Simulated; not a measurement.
# Charge state +3 of V_N (site 2) in Al3GaN4 (Pm), part 2 of 2

Wanted: the geometry of V_N (site 2) at charge +3 in Al3GaN4 (Pm), and the states that it brings. We take a cell of 96 host atoms with 1 N taken out.

Plane-wave PAW DFT, PBEsol; relaxation and single points of a defect supercell at fixed charge in a uniform background.

So far: The structure; Geometry, PBEsol.

## (3) Levels and charges at this geometry

Level of this step: plane-wave PAW DFT, PBEsol; single point of a charged defect supercell on the structure relaxed with PBEsol.

The relaxed structure is kept and the sampling changed to a 2×2×2 shifted mesh. This run also reports how far each state near the gap is spread.

The sampling is now a 2×2×2 shifted mesh.

The input, qp3.point/input.yaml:

```yaml
crystal:
  checkpoint: "../qp3.relax.run"
  host: checkpoint
total_charge: 3
basis:
  ecutwfc: 420
  xc_grid: 2
hamiltonian:
  xc: pbesol
kpoints:
  mp_grid: { grid: [2, 2, 2], shift: [0.5, 0.5, 0.5] }
scf:
  occupations: { method: fermi_dirac, width: 0.01 }
  max_iter: 60
output:
  forces: true
  eigenvalues: true
  charged_corrections:
    epsilon: [4.99, 4.79, 4.8]
    static_epsilon: [9.98, 8.63, 8.67]
    defect_position: [0.312562, 0.5, 0.420097]
  eigenstates: { localisation: true }
  populations: true
  band_densities: [{ bands: [v1, v1] }, { bands: [c1, c1] }]
  write_density: true
  write_potential: true
  volumetric_format: npy
  elf: true
checkpoint:
  read: "../qp3.relax.run"
  write: "../qp3.point.run"
  compress: false
  write_wavefunctions: false
  write_every: 100000
```

Launch:

```
dft run input.yaml --threads 4 --pin off --max-ram 7536MiB --backend cpu --events-out ev --progress --plain --runs-dir out
```

Numbers of over 12 decimals in the logs are rounded to 6 here.

What it wrote:

```text
[...]
crystal.checkpoint: the structure is that of <dir>, a `relax` run, at its step 8: its result, under pbesol at a charge of 3 e; 95 atoms read, 0 with a starting moment; crystal.structure_sha256 for this input is
[...]
Crystal: 95 atoms, lattice volume = 1026.364 Å³
Basis set: ecut = 420 eV, 20007 PW (Γ), exchange–correlation on 144×128×150 points (8 copies of the dense FFT grid, shifted against one another)
Bands: 343, of which v1, the nominal top of the filled ones, is band 248 counted from 1 (247 counted from 0)
Symmetry: 1 space group operations
[...]
k-points: 4 of 8 (time reversal used)
[...]
iter 1 solved again at ethr=6.91e-8 eV; its pass at ethr=3.10e-3 eV (dr2=3.43e-4 eV) is discarded
[...]
SCF iter   6: F=-81732.375732 eV  HF=-81732.375732 eV  |F-HF|=2.15e-9  |Δ(HF+E_count)|=   2.45e-8  Δρ=5.00e-7  dr2=4.25e-9  ethr=7.64e-12  ⟨swp⟩=9.0  Hψ=8299  notcnv=0
SCF 1 converged in 6 iterations: F = -81732.375732 eV  dr2 = 4.25e-9
[...]
SCF converged after 6 iterations
Free energy (F): -81732.375732 eV
[...]
Internal energy: -81732.375732 eV  (E = F + TS)
E sigma→0 (E₀):  -81732.375732 eV
Fermi energy:    8.335054 eV
[...]
--- Forces (eV/Å), atoms counted from 1 ---
  atom   1  Al     0.00377238     0.01176992     0.00250961
  atom   2  Al    -0.00262685     0.00293450    -0.00204544
  [... 4 atoms left out ...]
  atom   7  N      0.00313038    -0.00476987     0.00148500
  [... 12 atoms left out ...]
  atom  20  Ga    -0.00029725     0.00204780    -0.00451882
  [... 3 atoms left out ...]
  atom  24  Al     0.00263052     0.00830429     0.00183150
  [... 6 atoms left out ...]
  atom  31  N      0.00185560    -0.00340659    -0.00625599
  [... 3 atoms left out ...]
  atom  35  Ga     0.00385555     0.00577578     0.00908642
  [... 11 atoms left out ...]
  atom  47  N      0.00248672    -0.00253399     0.00597905
  [... 17 atoms left out ...]
  atom  65  Al    -0.00019401    -0.00130680    -0.00357588
  [... 2 atoms left out ...]
  atom  68  N     -0.00377043    -0.00068842     0.00062216
  [... 8 atoms left out ...]
  atom  77  N      0.00105843     0.00002970    -0.00152385
  [... 6 atoms left out ...]
  atom  84  N     -0.00169126    -0.00104963    -0.00139609
  [... 11 atoms left out ...]
  max |Σ_I F_I| component: 3.67e-5 eV/Å
[...]
F Makov-Payne    = n/a  (the rows are of the electrons' constant alone; dft place-levels tells what screens the charge)
[...]
--- Band table (eV) ---
[...]
[... further k-points left out ...]
--- Löwdin populations: 95 sites ---
  site symbol       q [e]
     0     Al      1.8957
     1     Al      1.8905
  [... 4 atoms left out ...]
     6      N      5.8240
  [... 12 atoms left out ...]
    19     Ga     12.2296
  [... 3 atoms left out ...]
    23     Al      1.8662
  [... 6 atoms left out ...]
    30      N      5.9230
  [... 3 atoms left out ...]
    34     Ga     12.2293
  [... 11 atoms left out ...]
    46      N      5.9230
  [... 17 atoms left out ...]
    64     Al      1.8615
  [... 2 atoms left out ...]
    67      N      5.9332
  [... 8 atoms left out ...]
    76      N      5.9942
  [... 6 atoms left out ...]
    83      N      5.9332
  [... 11 atoms left out ...]
  spilling = 0.005411 (of n_electrons = 496.000000)
--- Band densities, each state counted as filled ---
  window                                       electrons  max residual (eV)  cut levels
  bands: [v1, v1]                               2.000000             1.6e-9           0
  bands: [c1, c1]                               2.000000             1.2e-5           0
```

Wall time 2.4 min (4 threads of Arm Neoverse V1, shared host); peak memory 5.7 GiB; 9.3 min of CPU time.

Under PBEsol at a 2×2×2 shifted mesh the largest force component on this structure is 0.02 eV/Å.

States next to the filling edge at the first k-point, on the run's own zero (eigenstates.tsv). The participation number counts the atoms that a state is spread over, of 95; bands count from 0.

```csv
spin,band,energy (eV),occupation,participation,largest share on,share
both,242,7.143,2.00,43.3,N30,0.05
both,243,7.199,2.00,48.4,N54,0.04
both,244,7.235,2.00,44.6,N62,0.06
both,245,7.274,2.00,45.6,N78,0.06
both,246,7.463,2.00,42.5,N94,0.05
both,247,7.511,2.00,28.4,N94,0.09
both,248,9.155,0.00,11.3,Ga20,0.17
both,249,11.535,0.00,15.1,Ga20,0.18
both,250,11.714,0.00,22.0,Ga35,0.16
both,251,11.957,0.00,21.2,Al24,0.13
both,252,12.231,0.00,38.8,Al24,0.07
```

Under PBEsol at the first k-point of a 2×2×2 shifted mesh, the highest filled state is spread over 28 of 95 atoms, and the lowest empty one, 1.64 eV above it, is spread over 11 of 95 atoms.

Valence electrons by atom (Löwdin), nearest atoms first, with the excess over far atoms of the same element, which can also hold differences between inequivalent host sites (the log counts sites from 0):

```csv
atom,distance from the centre (Å),electrons,excess
Ga20,2.28,12.230,-0.026
Al24,2.29,1.866,-0.027
Ga35,2.29,12.229,-0.026
Al65,2.50,1.861,-0.032
N31,3.06,5.923,0.012
N47,3.06,5.923,0.012
N68,3.07,5.933,0.022
N84,3.07,5.933,0.022
```

Smooth density of the highest filled band in the ac plane at fractional y = 0.500, through the centre, with atoms of Al and N within 0.45 Å of it.

Ten steps, logarithmic in the rise over the least value, from '0' (0.00 × 1e-2 Å⁻³) to '9' (7.09 × 1e-2 Å⁻³), each cell a mean:
```
0100012444532001000135776420
0000014678753000000147997530
0000013665532001100147986420
0110001221110011100124553200
0010000000000011100011211000
0000000000000000000000000000
0000000000000000000000000000
0000000000000000000000100000
2320000000000023321000010000
3431000000000135431000000000
1342100000000124321001100000
0111000000000011110013331000
0000000000000000000014652100
0000000000000000000003752000
0000000000000000000014752000
0000000000000000000013432000
0000000000000000000000100000
0000000000000000000000000000
0000000000000000000000000000
0011000000000011110000100000
2333210000000123432100000001
4555310000000245653100000002
4544210000000245442101111002
2221001111110123210013443200
```
Columns run along a (10.1 Å), rows up along c (10.8 Å). Atoms in or near the plane, at fractional coordinates: Al at (0.25, 0.08), Al at (0.99, 0.42), N at (0.06, 0.08), Al at (0.24, 0.62), Al at (0.00, 0.92), N at (0.06, 0.58), N at (0.31, 0.92), Al at (0.75, 0.08), Al at (0.56, 0.42), N at (0.56, 0.08), N at (0.80, 0.42), Al at (0.75, 0.59), Al at (0.50, 0.92), N at (0.56, 0.59) and more.

Smooth density of the lowest empty band in the ac plane at fractional y = 0.500, through the centre, with atoms of Al and N within 0.45 Å of it.

Values in units of 1e-2 Å⁻³, 13 rows by 16 columns, each cell a mean:
```
0.0 0.0 0.0 0.0 0.1 0.2 0.0 0.0 0.0 0.0 0.0 0.0 0.1 0.1 0.0 0.0
0.0 0.0 0.0 0.0 0.1 0.2 0.0 0.0 0.0 0.0 0.0 0.0 0.0 0.0 0.0 0.0
0.0 0.0 0.0 0.0 0.0 0.0 0.0 0.0 0.0 0.0 0.0 0.0 0.0 0.0 0.0 0.0
0.2 0.0 0.0 0.1 0.1 0.0 0.0 0.0 0.0 0.0 0.1 0.0 0.0 0.0 0.0 0.2
1.8 0.4 0.4 0.1 0.1 0.1 0.0 0.1 0.1 0.7 0.5 0.1 0.0 0.0 0.1 0.8
1.9 5.0 0.8 1.6 3.4 2.1 0.6 0.1 1.7 1.0 0.3 0.1 0.0 0.0 0.1 0.4
0.3 0.5 0.9 5.0 7.8 5.4 2.6 0.9 0.2 0.2 0.0 0.0 0.0 0.0 0.0 0.0
0.1 0.1 1.8 6.3 9.0 7.1 4.1 2.1 0.3 0.0 0.0 0.0 0.0 0.0 0.0 0.0
0.2 0.1 1.3 5.1 7.3 5.3 2.6 0.9 0.1 0.1 0.0 0.0 0.0 0.0 0.0 0.0
0.0 0.0 0.4 1.5 1.9 1.2 0.5 0.1 0.0 0.0 0.0 0.0 0.0 0.0 0.0 0.0
0.0 0.0 0.0 0.1 0.1 0.1 0.0 0.0 0.0 0.0 0.0 0.0 0.0 0.0 0.0 0.0
0.1 0.0 0.0 0.0 0.1 0.2 0.1 0.0 0.1 0.1 0.0 0.0 0.0 0.0 0.0 0.0
0.0 0.0 0.0 0.0 0.0 0.1 0.0 0.0 0.0 0.1 0.0 0.0 0.0 0.0 0.0 0.0
```
Columns run along a (10.1 Å), rows up along c (10.8 Å). Atoms in or near the plane, at fractional coordinates: Al at (0.25, 0.08), Al at (0.99, 0.42), N at (0.06, 0.08), Al at (0.24, 0.62), Al at (0.00, 0.92), N at (0.06, 0.58), N at (0.31, 0.92), Al at (0.75, 0.08), Al at (0.56, 0.42), N at (0.56, 0.08), N at (0.80, 0.42), Al at (0.75, 0.59), Al at (0.50, 0.92), N at (0.56, 0.59) and more.

ELF in the ac plane at fractional y = 0.500, through the centre, with atoms of Al and N within 0.45 Å of it. It is the smooth field of the valence electrons, not physical close to the nuclei.

Ten even steps from '_' (0.02) to '@' (0.87), each cell a mean:
```
--++**--..::##@@@@%%@@##--..--++**--..::##@@@@%%@@##--..
______..__::##%%==--@@@@==________..__::##%%--==@@@@++__
____..____::**%%****@@@@==______..____::**%%****@@@@==__
........__..==**######++::__......____..==**%%%%##++::__
......______..::--::::..__........______..::--::::..__..
________________________________________________________
........____......__________......______________________
++****++==..____....____..--**##**++--..__........__..--
%%%%%%@@##..______....__::**@@%%%%%%%%--______....__::**
%%--==@@@@::______....__--##%%==--@@@@++____________--##
@@****@@@@**..__....____--##%%##**@@%%==____..::..__--##
@@@@@@%%##++--::....____--##@@@@@@%%++--==%%@@%%++::::**
--++**==--::....________::==++==----::==##@@@@@@%%##::..
____....________________....________::++%%##::++@@@@--__
____....________________....________::==##%%**##@@%%::__
........________________..::....__....::==##%%##**==..__
....______________________........______..::--::....__..
________________________________________________________
......____________________........______________________
******++--..........____..==******++--..........____..--
@@%%%%%%%%--____......__::**@@%%%%%%##--____......__::**
%%--==@@@@==____________--##%%--==@@@@==____________::##
@@****@@@@--____..::..__::##%%****@@@@--____..::..__::##
@@@@@@%%++::--##%%%%**::::**@@@@@@%%++::--##@@%%**--::++
```
Columns run along a (10.1 Å), rows up along c (10.8 Å). Atoms in or near the plane, at fractional coordinates: Al at (0.25, 0.08), Al at (0.99, 0.42), N at (0.06, 0.08), Al at (0.24, 0.62), Al at (0.00, 0.92), N at (0.06, 0.58), N at (0.31, 0.92), Al at (0.75, 0.08), Al at (0.56, 0.42), N at (0.56, 0.08), N at (0.80, 0.42), Al at (0.75, 0.59), Al at (0.50, 0.92), N at (0.56, 0.59) and more.

From the caveats of place-levels on the PBEsol run of this state at a 2×2×2 shifted mesh, each cut to its opening words:

- charge +3: it parts from the run at its places by a charge that spreads by about 1.8 Å along one vector (1.6 Å or more is wide), by its potential at epsilon [4.99, 4.79, [...]
- charge +3: the far atoms show a dipole or second moment of the defect's charge, for which the correction takes or leaves out 0.081 eV: further moments aren't read, and [...]
- charge +3: its displacements don't fall off away from the defect: farther atoms stand 0.014 Å off the host's places

## (4) What came out

| Property | Result |
| --- | --- |
| charge | +3 |
| total moment | none, the run has no spin polarisation |
| energy gained in the first finished relaxation of this state as set up | 3.94 eV, from the randomly displaced start |
| largest displacement from the ideal sites | 0.61 Å |
| atoms nearest to the centre | Ga 2.28, Al 2.29, Ga 2.29, Al 2.50, N 3.06, N 3.06, N 3.07, N 3.07, N 3.09, N 3.11, N 3.11 Å |
| highest filled state at the first k-point | spread over 28 of 95 atoms |
| lowest empty state at the first k-point | 1.64 eV above it, spread over 11 of 95 atoms |

**Reading.** At charge +3 the cell relaxes by 3.94 eV from its start (a figure that depends in part on that start) in its first finished relaxation; after the last one (PBEsol) atoms stand up to 0.61 Å from the ideal sites; at the first k-point the highest filled state is spread over 28 of 95 atoms and the lowest empty one lies 1.64 eV above it. place-levels (PBEsol) holds charge +3 at 0 μB, and puts (+3/+2) at -0.11 eV above the valence top, with a gap of 3.48 eV. The energy fell by 3.938 eV from the randomly displaced start; against the sites as typed, Al65 ends farthest off, by 0.61 Å, once the mean shift is taken out. Against a neutral run at the same places, place-levels reads the difference in charge as wide (1.82 Å where it is widest against the cell, wide from 1.63 Å); the carrier so read can be that of either run. Limits: PBEsol makes the gap too small and tends to spread out bound carriers.

[Logs are printed without paths, hosts, clocks, repeated set-up lines and the standing remarks that a program may print on its own settings, such as how far it seeks lower states.]

[Hosts, paths, dates, database ids (printed as entryN), source tags and the programs' standing remarks are cut or masked in the printed files.]

[A defect's name tells the site on which it was built; relaxed atoms can leave that site.]

[For some hosts the program warned that the k-mesh of the response run may be too coarse for force constants and the static dielectric constant; such warnings are not shown here.]
